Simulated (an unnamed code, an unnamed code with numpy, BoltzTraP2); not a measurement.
# AlN: gap and masses at several levels of theory, part 2 of 2

Which level of theory is worth its cost for the band edges of AlN?

unnamed code; DFT PBEsol, scalar-relativistic, plane waves, PAW (the session's first sound run).

So far, gap on the ground-state mesh (eV): step 2 (the cell as tabulated, PBEsol) 3.20; step 7 (curvature at the band edges, BLYP) 3.69; step 8 (self-consistent run, r2SCAN) 3.94; step 9 (effective masses, r2SCAN) 3.94; step 10 (self-consistent run, PBE) 3.33.

**11. Curvature at the band edges, PBE (continued)**

Principal masses from central differences at 0.008 and 0.03 1/Å; none where several bands meet, where no mass tensor could be fitted or where the gap at the point is too small for a parabola. Band extrema:

```
      band  point  k1    k2    k3  valleys in the zone  degeneracy  E - E_VBM (eV)  direct gap there (eV)  m1 (m_e)  m2 (m_e)  m3 (m_e)  DOS mass of one valley (m_e)  conductivity mass (m_e)  non-parabolicity (1/eV)
conduction      X   0  -0.5  -0.5                    3           1           3.326                  5.093     0.324     0.324     0.524                         0.381                    0.372                        -
conduction      Γ   0     0     0                    1           1           4.186                  4.186     0.289     0.289     0.289                         0.289                    0.289                        -
   valence      Γ   0     0     0                    1           3               0                  4.186         -         -         -                             -                        -                        -
```

The gap goes from 3.20 eV at the first level to 3.33 eV.

**12. Ground state, LDA**

This step: DFT LDA, scalar-relativistic, plane waves, PAW (unnamed code).

Contents of input.yaml:

```yaml
crystal:
  lattice:
    - [0.0, 2.183994, 2.183994]
    - [2.183994, 0.0, 2.183994]
    - [2.183994, 2.183994, 0.0]
  atoms:
    - { symbol: Al, position: [0.0, 0.0, 0.0] }
    - { symbol: "N", position: [0.25, 0.25, 0.25] }
kpoints:
  mp_grid: { grid: [10, 10, 10] }
hamiltonian:
  xc: lda
scf:
  occupations: { method: gaussian, width: 0.01 }
output:
  forces: true
  stress: true
  eigenvalues: true
  populations: true
  write_density: true
  write_potential: true
  elf: true
  volumetric_format: npy
```

Run with:

```sh
$ dft run input.yaml --threads 4 --pin off --max-ram 9216MiB --backend cpu --events-out ev --progress --plain --runs-dir out
```

It took 0.58 s on 4 threads of Arm Neoverse V1, shared host; peak memory 0.27 GiB; 1.7 s of CPU time.

This step gave:

```
free energy                         : -889.8077 eV
pressure                            : -3.594 GPa
energy per atom                     : -444.9038 eV
gap on the ground-state mesh        : 3.244 eV
direct gap on the ground-state mesh : 4.229 eV
```

For the gap on the ground-state mesh, step 6 gave 3.69 eV; this run, with LDA, gives 3.24 eV.

**13. Effective masses, LDA**

Against step 11, at the same geometry, the functional changes.

input.yaml, the sections that differ from step 12:

```yaml
scf:
  occupations: { method: gaussian, width: 0.01 }
  n_extra_bands: 8
output:
  eigenvalues: true
  eigenstates:
    kpoints:
      - [0.0, -0.5, -0.5]
      - [0.0, -0.497219252, -0.497219252]
      - [0.002780748, -0.5, -0.497219252]
      - [0.002780748, -0.497219252, -0.5]
      - [0.001966285, -0.498033715, -0.496067429]
      - [-0.001966285, -0.498033715, -0.5]
      - [0.001966285, -0.496067429, -0.498033715]
      - [-0.001966285, -0.5, -0.498033715]
      [... 151 more points cut here ...]
checkpoint:
  read: start.run
  write: ck
  compress: false
  write_wavefunctions: false
  write_every: 100000
# crystal, kpoints, hamiltonian: as in step 12
```

Run time: 1.2 s. Hardware: 4 threads; peak memory 0.26 GiB.

This step gave:

```
gap                             : 3.244 eV
least direct gap at the extrema : 4.229 eV
```

Principal masses from central differences at 0.008 and 0.03 1/Å; none where several bands meet, where no mass tensor could be fitted or where the gap at the point is too small for a parabola. Band extrema:

```
      band  point  k1    k2    k3  valleys in the zone  degeneracy  E - E_VBM (eV)  direct gap there (eV)  m1 (m_e)  m2 (m_e)  m3 (m_e)  DOS mass of one valley (m_e)  conductivity mass (m_e)  non-parabolicity (1/eV)
conduction      X   0  -0.5  -0.5                    3           1           3.244                  5.029     0.323     0.323     0.525                          0.38                     0.37                        -
conduction      Γ   0     0     0                    1           1           4.229                  4.229     0.297     0.297     0.297                         0.297                    0.297                        -
   valence      Γ   0     0     0                    1           3               0                  4.229         -         -         -                             -                        -                        -
```

The gap goes from 3.20 eV at the first level to 3.24 eV.

**14. The levels side by side**

This step: a comparison of the levels above (unnamed code with numpy post-processing).

Conductivity masses. Electrons: from the curvature at the edge. Holes: thermal values at 300 K, over all valleys and branches. CPU times add up the ground-state, band and mass runs of each level on shared hosts; where the first level's ground state is a relaxation, they do not compare like with like.

```
                        level  gap (eV)  VBM  CBM  electron conductivity mass (mₑ)  hole conductivity mass (mₑ)  CPU (s)
                  PBEsol, PAW     3.196    Γ    X                            0.366                         1.28       14
PBE, spin-orbit coupling, PAW     3.319    Γ    X                            0.372                         1.36       54
                    BLYP, PAW     3.688    Γ    X                             0.39                         1.35       14
                  r2SCAN, PAW     3.942    Γ    X                            0.373                         1.26       20
                     PBE, PAW     3.326    Γ    X                            0.372                          1.3       14
                     LDA, PAW     3.244    Γ    X                             0.37                         1.28       14
```

**15. Outcome**

```yaml
pbesol_paw: gap 3.20 eV, Γ to X, electron conductivity mass 0.366 mₑ
pbe_spin_orbit_coupling_paw: gap 3.32 eV, Γ to X, electron conductivity mass 0.372 mₑ
blyp_paw: gap 3.69 eV, Γ to X, electron conductivity mass 0.39 mₑ
r2scan_paw: gap 3.94 eV, Γ to X, electron conductivity mass 0.373 mₑ
pbe_paw: gap 3.33 eV, Γ to X, electron conductivity mass 0.372 mₑ
lda_paw: gap 3.24 eV, Γ to X, electron conductivity mass 0.37 mₑ
```

What this shows: The electron mass moves less than the gap (0.37 to 0.39 mₑ), so the choice among these levels matters little for it. At the common cell the levels leave pressures from -3.6 to 7.8 GPa; each relaxed on its own would give another gap. Spin–orbit coupling changes the gap by -0.01 eV. Every level here is semilocal, and such functionals tend to give gaps that are too small, so their spread is no measure of the error. All levels share one cell, so the differences come from the level of theory, with the cutoffs and files that go with it.

[Launcher and loader lines and one remark on files are left out of these logs.]

[Logs are printed without paths, hosts, clocks, repeated set-up lines and the standing remarks that a program may print on its own settings, such as how far it seeks lower states.]

[Hosts, paths, dates, database ids (printed as entryN), source tags and the programs' standing remarks are cut or masked in the printed files.]
